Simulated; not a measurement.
## I-4 (COD entry) Al2CdS4, size series (56 atoms): support functions against a reference

Wanted: errors and times of a linear-scaling basis for I-4 (COD entry) Al2CdS4, size series (56 atoms). A setting counts as converged where the r.m.s. difference of forces stays under 1 % of the r.m.s. force.

Program: an electronic-structure code. Level of theory: Kohn-Sham DFT, PBE, PAW (set soft_2), plane waves. Results are calculated unless marked as measured.

### Step 1. Starting point

The cell holds 56 atoms: 16 Al, 8 Cd and 32 S. Its edges and angles: a = 11.128 Å, b = 11.128 Å, c = 10.320 Å, α = 90.0°, β = 90.0°, γ = 90.0°. It derives from Al2CdS4 (I-4, COD entry), repeated 2×2×1. I-4 (COD entry) Al2CdS4 (cell 5.564, 5.564, 10.32, 90, 90, 90), 2 x 2 x 1 conventional cells; every coordinate displaced by a Gaussian of 0.08 Å.

What the set-up can't give: Sampling is at Γ alone, for a cell whose shortest periodic width is 10 Å.

### Step 2. Plane-wave single point

The first run uses the default basis; a harder plane-wave run follows as the reference for the support functions.

Contents of input.yaml:

```yaml
crystal:
  lattice:
    - [11.128, 0.0, 0.0]
    - [0.0, 11.128, 0.0]
    - [0.0, 0.0, 10.32]
  atoms:
    - { symbol: Al, position: [0.00761, 0.25193, 0.2522] }
    - { symbol: Al, position: [0.24717, 0.99757, 0.75244] }
    - { symbol: Al, position: [0.01222, 0.00187, 0.98917] }
    - { symbol: Al, position: [0.24541, 0.24954, 0.48797] }
    - { symbol: Cd, position: [0.2492, 0.25611, 0.99757] }
    - { symbol: Cd, position: [0.99832, 0.99383, 0.50528] }
    - { symbol: S, position: [0.13999, 0.11753, 0.13036] }
    - { symbol: S, position: [0.38062, 0.38684, 0.11847] }
    - { symbol: S, position: [0.12336, 0.387, 0.87084] }
    - { symbol: S, position: [0.36543, 0.12688, 0.86806] }
    - { symbol: S, position: [0.36116, 0.36889, 0.61819] }
    - { symbol: S, position: [0.11665, 0.13245, 0.61033] }
    - { symbol: S, position: [0.37323, 0.1298, 0.37031] }
    - { symbol: S, position: [0.1304, 0.37355, 0.35533] }
    - { symbol: Al, position: [0.99817, 0.75574, 0.25062] }
    - { symbol: Al, position: [0.24261, 0.48746, 0.76014] }
    - { symbol: Al, position: [0.00519, 0.50063, 0.01527] }
    - { symbol: Al, position: [0.25757, 0.766, 0.50015] }
    - { symbol: Cd, position: [0.25418, 0.74919, 0.01163] }
    - { symbol: Cd, position: [0.99843, 0.49635, 0.49964] }
    - { symbol: S, position: [0.13143, 0.61549, 0.12495] }
    - { symbol: S, position: [0.36916, 0.87919, 0.1426] }
    - { symbol: S, position: [0.12607, 0.87157, 0.85859] }
    - { symbol: S, position: [0.37072, 0.62484, 0.87024] }
    - { symbol: S, position: [0.37637, 0.8793, 0.64442] }
    - { symbol: S, position: [0.11905, 0.62501, 0.63932] }
    - { symbol: S, position: [0.36959, 0.62584, 0.37036] }
    - { symbol: S, position: [0.1311, 0.87021, 0.35985] }
    - { symbol: Al, position: [0.49777, 0.24839, 0.25259] }
    - { symbol: Al, position: [0.77072, 0.98138, 0.75659] }
    - { symbol: Al, position: [0.50048, 0.00661, 0.0013] }
    - { symbol: Al, position: [0.76489, 0.24612, 0.48607] }
    - { symbol: Cd, position: [0.75763, 0.2473, 0.00283] }
    - { symbol: Cd, position: [0.49152, 0.00068, 0.48682] }
    - { symbol: S, position: [0.6337, 0.1271, 0.13517] }
    - { symbol: S, position: [0.87313, 0.38354, 0.13112] }
    - { symbol: S, position: [0.62212, 0.36333, 0.87549] }
    - { symbol: S, position: [0.87711, 0.1225, 0.87478] }
    - { symbol: S, position: [0.87033, 0.37165, 0.62821] }
    - { symbol: S, position: [0.62081, 0.13686, 0.62613] }
    - { symbol: S, position: [0.85913, 0.12447, 0.37855] }
    - { symbol: S, position: [0.6357, 0.37819, 0.35424] }
    - { symbol: Al, position: [0.5032, 0.74252, 0.24198] }
    - { symbol: Al, position: [0.75219, 0.49984, 0.74495] }
    - { symbol: Al, position: [0.49494, 0.50373, 0.0011] }
    - { symbol: Al, position: [0.75601, 0.75406, 0.49493] }
    - { symbol: Cd, position: [0.74591, 0.75671, 0.00276] }
    - { symbol: Cd, position: [0.49359, 0.49901, 0.50884] }
    - { symbol: S, position: [0.61097, 0.6163, 0.13113] }
    - { symbol: S, position: [0.8746, 0.8815, 0.13777] }
    - { symbol: S, position: [0.61098, 0.88011, 0.86787] }
    - { symbol: S, position: [0.88121, 0.62352, 0.87103] }
    - { symbol: S, position: [0.88235, 0.85505, 0.62127] }
    - { symbol: S, position: [0.62338, 0.63919, 0.6215] }
    - { symbol: S, position: [0.86624, 0.62215, 0.35747] }
    - { symbol: S, position: [0.62715, 0.87359, 0.37121] }
kpoints:
  mp_grid: { grid: [1, 1, 1] }
hamiltonian:
  xc: pbe
scf:
  occupations: { method: gaussian, width: 0.05 }
output:
  forces: true
  stress: true
  populations: true
  dos:
    method: { smearing: { sigma: 0.08 } }
    de: 0.1
    projected: { site_lists: { Al: [Al], Cd: [Cd], S: [S] } }
  eigenvalues: true
  write_density: true
  write_potential: true
  volumetric_format: npy
```

On the command line:

```bash
dft run input.yaml --threads 4 --pin off --max-ram 8192MiB --backend cpu --events-out ev --progress --plain --runs-dir out
```

Numbers of over 12 decimals in the logs are rounded to 6 here.

The program printed:

```text
Engine: dft, x86_64-unknown-linux-gnu
Pseudopotentials: kind: paw
Pseudopotential: Al, paw, valence charge 3, recommended cutoff 420 eV (normal), Al.paw
Pseudopotential: Cd, paw, valence charge 20, recommended cutoff 420 eV (normal), Cd.paw
Pseudopotential: S, paw, valence charge 6, recommended cutoff 420 eV (normal), S.paw
Functional definition: PBE
  parameter kappa = 0.804
  parameter beta = 0.066725
  exchange = pbe_x(kappa = kappa, mu = beta*pi^2/3)
  correlation = pbe_c(beta = beta)
Crystal: 56 atoms, lattice volume = 1277.950 Å³
Basis set: ecut = 420 eV, 24999 PW (Γ), exchange–correlation on 150×150×144 points (8 copies of the dense FFT grid, shifted against one another)
Bands: 256, of which v1, the nominal top of the filled ones, is band 200 counted from 1 (199 counted from 0)
Symmetry: 1 space group operations
Space group: P1 (ITA 1), of the structure as read, at distance tolerance 1.1e-4 Å
k-points: 1
Non-local potential: Al, projectors of the file, l = 0: 2, l = 1: 2, l = 2: 1
Non-local potential: Cd, projectors of the file, l = 0: 3, l = 1: 2, l = 2: 2, l = 3: 1
Non-local potential: S, projectors of the file, l = 0: 2, l = 1: 2, l = 2: 2
PAW form: soft (Blöchl's): semilocal exchange-correlation on the pseudo side does not see the compensation charge
PAW one-centre angular grid: Al, 110 points (default); XC on 64 Gauss nodes
PAW one-centre angular grid: Cd, 590 points (default); XC on 64 Gauss nodes
PAW one-centre angular grid: S, 110 points (default); XC on 64 Gauss nodes
Initial density: superposition of atomic densities (neutral atoms: chi_scale 0, normalization atom), corrected by the library's trained network
Initial wavefunctions: pseudopotential atomic-orbital guess
Functional: x = pbe(κ = 0.804, μ = 0.219515), c = pbe(β = 0.066725)
SCF iter   1: F=—  HF=-103546.614763 eV  |F-HF|=—  |Δ(HF+E_count)|=         —  Δρ=1.18e-3  dr2=2.37e-2  ethr=1.77e-3  ⟨swp⟩=6.0  Hψ=1015  notcnv=0  defer=25
preconditioner: auto → Resta (q_TF=auto, 2.248 Å⁻¹)  ε∞=4.5  [insulator: Δε(μ)=2.151 eV  Ē_g=10.199 eV  σ=0.050 eV  W_gap=1.00  n_scr=250 (ndim 8)  ℏωp=19.0 eV  f_vac=0.004  D(μ)=0.00/eV (n_scr^D=0)  ε∞_Penn≈4.5]
SCF iter   2: F=—  HF=-103546.630771 eV  |F-HF|=—  |Δ(HF+E_count)|=   1.60e-2  Δρ=5.48e-4  dr2=4.36e-3  ethr=5.92e-6  ⟨swp⟩=2.0  Hψ=463  notcnv=0  defer=31
SCF iter   3: F=—  HF=-103546.632752 eV  |F-HF|=—  |Δ(HF+E_count)|=   1.98e-3  Δρ=2.15e-4  dr2=6.65e-4  ethr=1.09e-6  ⟨swp⟩=2.0  Hψ=302  notcnv=0  defer=31
SCF iter   4: F=—  HF=-103546.633243 eV  |F-HF|=—  |Δ(HF+E_count)|=   4.91e-4  Δρ=6.57e-5  dr2=6.49e-5  ethr=1.66e-7  ⟨swp⟩=2.0  Hψ=343  notcnv=0  defer=31
SCF iter   5: F=—  HF=-103546.632457 eV  |F-HF|=—  |Δ(HF+E_count)|=   7.86e-4  Δρ=2.59e-5  dr2=9.65e-6  ethr=1.62e-8  ⟨swp⟩=2.0  Hψ=398  notcnv=0  defer=31
SCF iter   6: F=—  HF=-103546.632466 eV  |F-HF|=—  |Δ(HF+E_count)|=   9.24e-6  Δρ=7.35e-6  dr2=7.69e-7  ethr=2.41e-9  ⟨swp⟩=2.0  Hψ=398  notcnv=0  defer=31
SCF iter   7: F=-103546.632468 eV  HF=-103546.632468 eV  |F-HF|=1.33e-8  |Δ(HF+E_count)|=   1.25e-6  Δρ=1.78e-6  dr2=6.74e-8  ethr=2.50e-11  ⟨swp⟩=19.0  Hψ=2185  notcnv=0
SCF 1 converged in 7 iterations: F = -103546.632468 eV  dr2 = 6.74e-8
  greatest PAW one-centre occupation: 1.000 electrons in one spin orbital (limit 2), on the Cd atom at site 32 (counted from 0), in its partial waves of l = 0
SCF converged after 7 iterations
Free energy (F): -103546.632468 eV
Harris-Foulkes:  -103546.632468 eV  (|F-HF|=1.33e-8)
Internal energy: -103546.632468 eV  (E = F + TS)
E sigma→0 (E₀):  -103546.632468 eV
Fermi energy:    5.957570 eV
--- Per-component energies (eV) ---
  E_band       = -4539.912250
  E_kinetic    = 7829.464085
  E_local      = -43392.336902  (includes V_loc(G=0)·N_el)
  E_nonlocal   = 1332.519698
  E_hartree    = 19627.655880
  E_xc         = -5159.123551
  E_vxc        = -5036.626885  (∫ρ·V_xc dr)
  E_paw        = -59348.009753  (= ΣΔE_a)
  E_vpaw       = -4528.237642  (= ΣTr[D̂ρ^β])
  E_aug_tail   = 0.000128  (compensation charges beyond the density's cutoff)
  E_ewald      = -24436.802051
  E_smearing   = -0.000000  (= −TS)
  E_closure    = 0.000000  (closes the sum)
  Σ components = -103546.632468   (vs F -103546.632468, Δ=0.00e0)
--- Forces (eV/Å), atoms counted from 1 ---
  atom   1  Al    -0.98130632    -0.80195119    -0.72639588
  atom   2  Al    -0.16592337     1.00887721    -0.48046749
  atom   3  Al    -0.19735442    -0.15271801     0.80531856
  atom   4  Al    -0.14992112     0.07394830     0.17737912
  atom   5  Cd    -0.19029911     0.42074272     0.26181933
  atom   6  Cd    -0.06945542    -0.22888592    -1.29570425
  atom   7  S     -2.38507172    -0.62795152     0.74967460
  atom   8  S      0.64386051    -0.57668713     1.81341535
  atom   9  S     -2.38641967    -0.62431992     0.82672889
  atom  10  S      1.53377751    -1.85624268    -0.65051455
  atom  11  S     -1.43287460    -0.80426062     1.33737208
  atom  12  S      2.38198119     0.89506119     1.77392404
  atom  13  S     -1.54745308     1.80921628    -1.50075542
  atom  14  S      0.74711682    -0.60901284     0.06986418
[...]
atom  55  S     -0.09806178     1.62285854    -0.15426384
  atom  56  S      0.67498468    -1.70309513    -1.07953077
  max |Σ_I F_I| component: 1.34e-5 eV/Å
--- Stress (GPa, compression-positive) ---
        0.227552       0.899503      -0.572013
        0.899509       0.714017       0.562074
       -0.572010       0.562079       1.719158
  P = ⅓ Tr σ = 0.8869 GPa (8.869 kbar)
--- Band table (eV) ---
  k-point 0: bands = ["-96.9407", "-96.7292", "-96.7172", "-96.7048", [... 240 levels ...], "10.6265", "10.6546", "10.7274", "10.7425", "10.8095", "10.8983", "10.9027", "10.9950", "11.0251", "11.1010", "11.1328", "11.1582"]
--- Löwdin populations: 56 sites ---
  site symbol       q [e]
     0     Al      2.4563
     1     Al      2.4357
     2     Al      2.4280
[...]
55      S      6.5371
  spilling = 0.008719 (of n_electrons = 400.000000)
```

Wall time 11 s (4 threads of Intel Xeon Platinum 8488C (Sapphire Rapids), shared host); peak memory 1.4 GiB; 39 s of CPU time.

The column dr2 measures how far the density is from self-consistency, as an energy; F and HF (Harris–Foulkes) agree once it is small.

Read from the output:

| Item | Value |
| --- | --- |
| free energy | -103546.6325 eV |
| free energy per atom | -1849.0470 eV/atom |
| SCF cycles | 7 |
| pressure | 0.8869 GPa |
| r.m.s. force component | 1.165 eV/Å |
| longest force | 4.465 eV/Å |
| Fermi energy | 5.958 eV |
| gap (highest filled to lowest empty level) | 2.131 eV |
| spilling of the projection | 0.008719 |

The r.m.s. force component of 1.2 eV/Å sets the scale for the differences below.

### Step 3. Plane waves at 750 eV (750 eV)

A harder cutoff gives the support functions a reference with less basis error.

input.yaml, the sections that differ from step 2:

```yaml
output:
  forces: true
  eigenvalues: true
basis:
  ecutwfc: "750 eV"
# crystal, kpoints, hamiltonian, scf: as in step 2
```

The program printed:

```text
[...]
Crystal: 56 atoms, lattice volume = 1277.950 Å³
Basis set: ecut = 750 eV, 59515 PW (Γ), exchange–correlation on 200×200×192 points (8 copies of the dense FFT grid, shifted against one another)
Bands: 256, of which v1, the nominal top of the filled ones, is band 200 counted from 1 (199 counted from 0)
Symmetry: 1 space group operations
[...]
k-points: 1
[...]
SCF iter   1: F=—  HF=-103546.651144 eV  |F-HF|=—  |Δ(HF+E_count)|=         —  Δρ=1.23e-3  dr2=2.40e-2  ethr=1.77e-3  ⟨swp⟩=6.0  Hψ=1040  notcnv=0  defer=28
[...]
SCF iter   3: F=—  HF=-103546.669811 eV  |F-HF|=—  |Δ(HF+E_count)|=   2.00e-3  Δρ=2.18e-4  dr2=6.75e-4  ethr=1.09e-6  ⟨swp⟩=2.0  Hψ=301  notcnv=0  defer=7
automatic band count: iteration 3 solves 232 bands in place of 256: the levels show a gap, and the empty bands left out lie too high to hold charge; the band table lists the bands solved (type scf.n_extra_bands for more)
SCF iter   4: F=—  HF=-103546.670246 eV  |F-HF|=—  |Δ(HF+E_count)|=   4.35e-4  Δρ=6.40e-5  dr2=6.15e-5  ethr=1.69e-7  ⟨swp⟩=2.0  Hψ=343  notcnv=0  defer=7
[...]
SCF iter   7: F=-103546.669786 eV  HF=-103546.669786 eV  |F-HF|=1.54e-8  |Δ(HF+E_count)|=   1.23e-6  Δρ=1.86e-6  dr2=7.08e-8  ethr=2.50e-11  ⟨swp⟩=10.0  Hψ=1152  notcnv=0
SCF 1 converged in 7 iterations: F = -103546.669786 eV  dr2 = 7.08e-8
[...]
SCF converged after 7 iterations
Free energy (F): -103546.669786 eV
[...]
Internal energy: -103546.669786 eV  (E = F + TS)
E sigma→0 (E₀):  -103546.669786 eV
Fermi energy:    5.957460 eV
[...]
Σ components = -103546.669786   (vs F -103546.669786, Δ=0.00e0)
--- Forces (eV/Å), atoms counted from 1 ---
  atom   1  Al    -0.98120758    -0.80186888    -0.72635051
  atom   2  Al    -0.16587632     1.00882244    -0.48046031
  atom   3  Al    -0.19738449    -0.15270819     0.80538455
  atom   4  Al    -0.14987448     0.07394383     0.17744227
[...]
atom  56  S      0.67492974    -1.70314528    -1.07946668
  max |Σ_I F_I| component: 1.66e-5 eV/Å
--- Band table (eV) ---
[...]
```

Run time: 16 s. Hardware: 4 threads; peak memory 2.6 GiB; 57 s of CPU time.

Forces differ from the reference by 0.13 meV/Å r.m.s., 0.011 % of their size, well within a tolerance of 1 %; the energy by -0.67 meV/atom.

### Step 4. Support functions medium

With localised support functions most steps grow linearly with size, though the diagonalisation grows faster unless the density matrix is cut; this run measures error and cost at this size. Besides, the program derives a nominal cutoff of 420 eV for this run, against the reference's 750.

This step: Kohn-Sham DFT, PBE, PAW (set soft_2), localised support functions (medium).

input.yaml, the sections that differ from step 3:

```yaml
scf:
  occupations: { method: gaussian, width: 0.05 }
  eigensolver: { kind: { support_functions: { accuracy: medium } } }
  max_iter: 150
output:
  forces: true
# crystal, kpoints, hamiltonian: as in step 3
# basis: removed
```

The program printed:

```text
Warning: scf.eigensolver.kind.support_functions: disabling space-group detection — the functions' gradient is summed over unrotated k-points, so no spatial operation reduces the k-mesh or symmetrises the density; time reversal is kept, so that k and −k are solved as one point where they differ and the mesh holds both, and exact exchange and, on two spinor components, a DFT+U term hold to it where the run has them: [...]
settings of this run that can trade accuracy for cost: scf.eigensolver.kind.support_functions [...]
[...]
Crystal: 56 atoms, lattice volume = 1277.950 Å³
Basis set: ecut = 420 eV, 24999 PW (Γ), exchange–correlation on 150×150×144 points (8 copies of the dense FFT grid, shifted against one another)
Bands: 240, of which v1, the nominal top of the filled ones, is band 200 counted from 1 (199 counted from 0)
Symmetry: 1 space group operations
k-points: 1
[...]
SCF iter   1: F=—  HF=-103535.406034 eV  |F-HF|=—  |Δ(HF+E_count)|=         —  Δρ=4.54e-2  dr2=2.94e1  ethr=1.00e-1
[...]
SCF iter  10: F=—  HF=-103546.657765 eV  |F-HF|=—  |Δ(HF+E_count)|=   1.27e-3  Δρ=1.09e-5  dr2=2.28e-6  ethr=1.91e-9  κ⁻¹=2.3e-7(r=7)
SCF iter  11: F=-103546.657765 eV  HF=-103546.657765 eV  |F-HF|=2.69e-8  |Δ(HF+E_count)|=   1.36e-7  Δρ=3.29e-6  dr2=2.88e-7  ethr=5.70e-10
SCF 1 converged in 11 iterations: F = -103546.671076 eV  dr2 = 2.88e-7
[...]
SCF converged after 11 iterations
Stability not checked: this state was not tested for a lower state beside it, because the mixer in use, unlike msr1, does not test its closes by its own steps (another_mixer; see scf.mixing.algorithm and scf.lower_state_search)
Free energy (F): -103546.671076 eV
[...]
Internal energy: -103546.671076 eV  (E = F + TS)
E sigma→0 (E₀):  -103546.671076 eV
Fermi energy:    5.957426 eV
[...]
Σ components = -103546.671076   (vs F -103546.671076, Δ=0.00e0)
--- Forces (eV/Å), atoms counted from 1 ---
  atom   1  Al    -0.98148858    -0.80196636    -0.72662221
  atom   2  Al    -0.16583724     1.00927798    -0.48062089
  atom   3  Al    -0.19719359    -0.15268533     0.80557082
  atom   4  Al    -0.14967021     0.07390203     0.17740377
[...]
atom  56  S      0.67496562    -1.70295425    -1.07971705
  max |Σ_I F_I| component: 1.97e-3 eV/Å
--- Band table (eV) ---
[...]
guard bands above this table: 32 of the run's 240 bands (output.publish_guard_bands: true publishes all)
[...]
```

It took 66 s on 4 threads; peak memory 2.6 GiB.

The program notes that the band table was not solved further than the SCF left it and it switched symmetry off.

Keys that differ from the reference: basis.ecutwfc removed, support_functions.accuracy = "medium" and scf.max_iter = 150.

Forces differ from the reference by 0.21 meV/Å r.m.s., 0.018 % of their size, well within a tolerance of 1 %. It took 4.2 times the reference's time (shared host, so rough). The two runs also began from different starting densities, which bears on cycles and time.

### Step 5. Support functions low

The cell is solved in localised support functions. Besides, the program derives a nominal cutoff of 420 eV for this run, against the reference's 750.

This step: Kohn-Sham DFT, PBE, PAW (set soft_2), localised support functions (low).

input.yaml, the sections that differ from step 4:

```yaml
scf:
  occupations: { method: gaussian, width: 0.05 }
  eigensolver: { kind: { support_functions: { accuracy: low } } }
  max_iter: 150
# crystal, kpoints, hamiltonian, output: as in step 4
```

The program printed:

```text
[...]
Crystal: 56 atoms, lattice volume = 1277.950 Å³
Basis set: ecut = 420 eV, 24999 PW (Γ), exchange–correlation on 150×150×144 points (8 copies of the dense FFT grid, shifted against one another)
Bands: 240, of which v1, the nominal top of the filled ones, is band 200 counted from 1 (199 counted from 0)
Symmetry: 1 space group operations
k-points: 1
[...]
SCF iter   1: F=—  HF=-103535.406034 eV  |F-HF|=—  |Δ(HF+E_count)|=         —  Δρ=4.54e-2  dr2=2.94e1  ethr=1.00e-1
[...]
SCF iter   8: F=—  HF=-103546.654558 eV  |F-HF|=—  |Δ(HF+E_count)|=   4.29e-3  Δρ=6.98e-5  dr2=9.74e-5  ethr=9.17e-8  κ⁻¹=4.6e-6(r=5)
SCF iter   9: F=-103546.656496 eV  HF=-103546.656498 eV  |F-HF|=1.67e-6  |Δ(HF+E_count)|=   1.94e-3  Δρ=1.86e-5  dr2=7.65e-6  ethr=2.43e-8
SCF 1 converged in 9 iterations: F = -103546.671073 eV  dr2 = 7.65e-6
[...]
SCF converged after 9 iterations
[...]
Free energy (F): -103546.671073 eV
[...]
Internal energy: -103546.671073 eV  (E = F + TS)
E sigma→0 (E₀):  -103546.671073 eV
Fermi energy:    5.957242 eV
[...]
Σ components = -103546.671073   (vs F -103546.671073, Δ=0.00e0)
--- Forces (eV/Å), atoms counted from 1 ---
  atom   1  Al    -0.98156328    -0.80203140    -0.72681803
  atom   2  Al    -0.16606755     1.00955641    -0.48079421
  atom   3  Al    -0.19725488    -0.15265250     0.80549216
  atom   4  Al    -0.14973096     0.07359486     0.17751131
[...]
atom  56  S      0.67510576    -1.70303273    -1.07984957
  max |Σ_I F_I| component: 2.30e-3 eV/Å
--- Band table (eV) ---
[...]
```

It took 62 s on 4 threads; peak memory 2.6 GiB; 4 min of CPU time.

Keys that differ from the reference: basis.ecutwfc removed, support_functions.accuracy = "low" and scf.max_iter = 150.

Forces differ from the reference by 0.26 meV/Å r.m.s., 0.022 % of their size, well within a tolerance of 1 %. It took 4.0 times the reference's time (shared host, so rough). The two runs also began from different starting densities, which bears on cycles and time.

(Part 1 of 3 ends here.)

[Logs are printed without paths, hosts, clocks, repeated set-up lines and the standing remarks that a program may print on its own settings, such as how far it seeks lower states.]

[Hosts, paths, dates, database ids (printed as entryN), source tags and the programs' standing remarks are cut or masked in the printed files.]
